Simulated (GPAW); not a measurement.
# Tetragonal CaC₂: the G₀W₀ band gap from self-energy matrix elements at the band edges

## Problem

Tetragonal calcium carbide, CaC₂ in space group I4/mmm, is built from Ca²⁺ ions and C₂²⁻ dumbbells. Anyone placing impurity levels in this crystal needs its band gap, and the local-density approximation (LDA) usually makes gaps too small. The G₀W₀ method corrects the LDA levels with a self-energy $\Sigma$, evaluated here at the two band edges found on a coarse k-point mesh.

The table gives the matrix elements. Starting structures of one or more of the runs came from the Materials Project. The zero of the levels is arbitrary, so only their differences have meaning.

| quantity | symbol | value | unit | origin |
| --- | --- | --- | --- | --- |
| origin of the cell | $\text{cell}$ | relaxed in the database | – | structure |
| k-point mesh of the calculation | $\mathbf{k}$ | 4×4×4 | – | setting of the run |
| bands in the sums | $N_b$ | 143 | – | setting of the run |
| cutoff of the screening | $E^\chi$ | 120 | eV | setting of the run |
| frequency treatment | $\omega$ | Godby-Needs plasmon pole | – | setting of the run |
| k-point of the valence-band top (fractional) | $\mathbf{k}_v$ | (0.5, 0.5, 0.5) | – | computed [1] |
| Kohn-Sham level, valence-band top | $\varepsilon_v$ | 2.929 | eV | computed [1] |
| exchange self-energy, valence-band top | $\Sigma^x_v$ | −19.554 | eV | computed [1] |
| correlation self-energy at the Kohn-Sham level, valence-band top | $\Sigma^c_v$ | 2.825 | eV | computed [1] |
| exchange-correlation potential, valence-band top | $V^{xc}_v$ | −15.880 | eV | computed [1] |
| renormalisation factor, valence-band top | $Z_v$ | 0.777 | – | computed [1] |
| k-point of the conduction-band bottom (fractional) | $\mathbf{k}_c$ | (0.5, 0.5, 0) | – | computed [1] |
| Kohn-Sham level, conduction-band bottom | $\varepsilon_c$ | 4.118 | eV | computed [1] |
| exchange self-energy, conduction-band bottom | $\Sigma^x_c$ | −6.525 | eV | computed [1] |
| correlation self-energy at the Kohn-Sham level, conduction-band bottom | $\Sigma^c_c$ | −3.265 | eV | computed [1] |
| exchange-correlation potential, conduction-band bottom | $V^{xc}_c$ | −11.281 | eV | computed [1] |
| renormalisation factor, conduction-band bottom | $Z_c$ | 0.822 | – | computed [1] |
| gap on the mesh from a smaller basis (50 bands, screening cutoff 60 eV), to show the drift | $E_g^{small}$ | 2.872 | eV | computed [1] |

[1] Computed: GPAW 26.7.0, G0W0 on LDA, plane waves, PAW.

1. Derive the linearised quasiparticle equation from the equation for the quasiparticle orbital, and show why the renormalisation factor lies between 0 and 1.
2. Find the quasiparticle gap on the mesh.
3. Determine how much of the opening due to bare exchange survives, and separate the part played by the energy dependence of $\Sigma$.
4. Judge the plasmon-pole model against a full-frequency treatment, and say how far the gap can be trusted.

## From the quasiparticle equation to a level shift

Let $h_0$ contain the kinetic energy, the ionic potential and the Hartree potential. The quasiparticle orbital $\psi$ and the Kohn-Sham orbital $\varphi$ obey

$$h_0\psi+\Sigma(E)\psi=E\psi,\qquad (h_0+V^{xc})\varphi=\varepsilon\varphi,$$

where $\Sigma$ acts as an integral operator. Projecting the first equation on $\varphi$ and using the second to eliminate $h_0$ gives, without approximation,

$$(E-\varepsilon)\langle\varphi|\psi\rangle=\langle\varphi|\Sigma(E)-V^{xc}|\psi\rangle .$$

The first approximation replaces $\psi$ by $\varphi$, which is correct to first order in $\Sigma-V^{xc}$:

$$E=\varepsilon+\langle\varphi|\Sigma(E)-V^{xc}|\varphi\rangle .$$

The second expands $\Sigma(E)\approx\Sigma(\varepsilon)+\Sigma'\,(E-\varepsilon)$. Collecting the terms in $E-\varepsilon$ yields

$$E=\varepsilon+Z\Delta,\qquad \Delta=\Sigma^x+\Sigma^c-V^{xc},\qquad Z=\frac{1}{1-\Sigma'},$$

where the symbols in $\Delta$ now stand for diagonal matrix elements at $\varepsilon$.

## Exchange, screening and the sign of the slope

In the GW approximation,

$$\Sigma(E)=\frac{i}{2\pi}\int d\omega\,e^{i\omega\eta}\,G(E+\omega)\,W(\omega),$$

with $\eta\to0^+$. Write $W=v+W^c$, where $v$ is the bare Coulomb interaction. For the bare part, closing the contour in the upper half-plane encloses only the poles of occupied states, each contributing $-1$. For orbital $n$ this gives

$$\Sigma^x_n=-\sum_m^{\rm occ}\iint \varphi_n^*(\mathbf r)\varphi_m(\mathbf r)\,v(\mathbf r,\mathbf r')\,\varphi_m^*(\mathbf r')\varphi_n(\mathbf r')\,d^3r\,d^3r' .$$

The screening part is a sum over excitations $s$ of energy $\Omega_s>0$:

$$W^c(\mathbf r,\mathbf r';\omega)=\sum_s w_s(\mathbf r)w_s^*(\mathbf r')\left[\frac{1}{\omega-\Omega_s+i\eta}-\frac{1}{\omega+\Omega_s-i\eta}\right].$$

Closing the contour on the side away from the pole of $G$ leaves one pole of $W^c$ for each term:

$$\Sigma^c_n(E)=\sum_s\left[\sum_m^{\rm occ}\frac{|M^s_{nm}|^2}{E-\varepsilon_m+\Omega_s}+\sum_m^{\rm empty}\frac{|M^s_{nm}|^2}{E-\varepsilon_m-\Omega_s}\right],$$

with $M^s_{nm}=\int\varphi_n^*\varphi_m w_s\,d^3r$. At the band edges no denominator vanishes. Each term has a negative derivative, so $\Sigma'<0$ and $0<Z<1$.

Occupied states push a band-edge level up and empty states push it down. The tabulated $\Sigma^c$ is positive at the valence edge and negative at the conduction edge, so screening narrows the gap.

The Godby-Needs model replaces the many excitations by one pole for each pair of plane-wave components of the inverse dielectric matrix. If $A(\omega)$ is such a component less its unscreened value, the model sets

$$A(\omega)=\frac{2R\tilde\omega}{\omega^2-\tilde\omega^2},\qquad \tilde\omega=E_0\sqrt{\frac{A(iE_0)}{A(0)-A(iE_0)}},\qquad R=-\frac{A(0)\,\tilde\omega}{2},$$

so that $A$ is reproduced at zero and at one imaginary frequency $iE_0$.

## The gap on the mesh

The edges lie at different k-points, so the gap is indirect. Its Kohn-Sham value is

$$E_g^{KS}=\varepsilon_c-\varepsilon_v=4.118-2.929=1.189\ \text{eV}.$$

The unrenormalised corrections are

$$\Delta_v=-19.554+2.825+15.880=-0.849\ \text{eV},$$

$$\Delta_c=-6.525-3.265+11.281=1.491\ \text{eV}.$$

The valence edge moves down and the conduction edge up. With the renormalisation factors,

$$\delta E_g=Z_c\Delta_c-Z_v\Delta_v=0.822\times1.491+0.777\times0.849=1.885\ \text{eV},$$

$$E_g^{GW}=E_g^{KS}+\delta E_g=1.189+1.885=3.074\ \text{eV}.$$

To carry this result to a dense band path, $\delta E_g$ is added to the Kohn-Sham gap found there. This scissors step assumes that the corrections change little between the mesh points and the true band edges.

## What screening and energy dependence take back

With bare exchange alone, still on LDA orbitals and to first order, the gap would be

$$\begin{aligned}E_g^x&=E_g^{KS}+(\Sigma^x_c-V^{xc}_c)-(\Sigma^x_v-V^{xc}_v)\\&=1.189+(-6.525+11.281)-(-19.554+15.880)=9.619\ \text{eV}.\end{aligned}$$

The share of the exchange opening that survives is

$$f=\frac{\delta E_g}{E_g^x-E_g^{KS}}=\frac{1.885}{9.619-1.189}=0.224 .$$

This share contains both the correlation term and $Z$. Setting $Z=1$ separates them:

$$E_g^{Z=1}=E_g^{KS}+\Delta_c-\Delta_v=1.189+1.491+0.849=3.529\ \text{eV}.$$

Correlation therefore removes $9.619-3.529=6.090$ eV, and the energy dependence a further $3.529-3.074=0.455$ eV. At the valence edge the slope behind this reduction is

$$\Sigma'_v=1-\frac{1}{Z_v}=1-\frac{1}{0.777}=-0.287 .$$

The error of the linear expansion can be estimated from one term of $\Sigma^c$. For a denominator $d$ and a level shift $x$, the first neglected term is smaller than the linear one by a factor $|x/d|$. With shifts near 1 eV and $d$ of roughly 20 eV, a typical plasmon energy, this is about 5% of the energy-dependent part, or a few hundredths of an eV in the gap.

## Basis drift and the full-frequency test

The smaller basis, with 50 bands and a screening cutoff of 60 eV, gives 2.872 eV. Enlarging it to the present settings raises the gap by $3.074-2.872=0.202$ eV.

| quantity | by hand | reference | unit | hand value less reference |
| --- | --- | --- | --- | --- |
| gap on the mesh, against the same calculation with full frequency dependence | 3.074 | 3.052 (a) | eV | +0.022 |

(a) Full calculation, as in [1].

The reference is a computed gap from the same calculation with the full frequency dependence of the screening. The plasmon-pole gap is 0.022 eV larger, less than 1%. Since only the frequency treatment differs, the comparison shows that the single-pole model causes this difference. Part of the closeness is a cancellation: with full frequency dependence the unrenormalised opening is slightly larger, but the factors $Z$ are smaller. For this gap the model is adequate; it would be less safe in a crystal whose low-lying interband transitions shape the screening strongly.

The two runs share their mesh and basis limits, so their closeness does not make either gap converged. The basis drift is about nine times the plasmon-pole error. At the present basis the gap is about 3.1 eV, with a doubt of at least a few tenths of an eV.

## A larger basis and a finer mesh

The drift continues when the basis is enlarged further. On the same mesh and with the same plasmon-pole model, a full calculation extrapolated to infinite screening cutoff gives a gap of about 3.3 eV, roughly 0.2 eV above the present value. Data sets not built for high empty states still limit the absolute accuracy.

The mesh matters far less. In the smaller basis, a full calculation on a finer mesh lowers the gap by only about 0.01 eV. Full frequency dependence also lowers it only slightly, so of the three settings tested the basis matters most. For placing impurity levels, about 3.3 eV is therefore a better value than the gap at the present basis, still with a doubt of some tenths of an eV.

Measured cost of this study's runs, whether or not they are used above (GPAW, LDA, CaC2, 3 atoms, cutoff 600 eV), all on 4 MPI ranks of Arm Neoverse V1, shared host:

| run | k-mesh | bands | screening cutoff | frequencies | wall time |
| --- | --- | --- | --- | --- | --- |
| SCF | 8×8×8 | – | – | – | 14 s |
| bands | – | – | – | – | 13 s |
| states at fixed density | 4×4×4 | 317 | – | – | 31 s |
| G0W0 | 4×4×4 | 50 | 60 eV | plasmon pole | 24 s |
| G0W0 | 4×4×4 | 143 | 120 eV | plasmon pole | 71 s |
| G0W0 | 4×4×4 | – | 200 eV | plasmon pole | 8.1 min |
| G0W0 | 4×4×4 | 143 | 120 eV | full frequency | 1.9 min |
| states at fixed density | 6×6×6 | 60 | – | – | 25 s |
| G0W0 | 6×6×6 | 50 | 60 eV | plasmon pole | 2 min |

Each time is that of one step. Some steps read the files of earlier runs, which need not all be listed here.
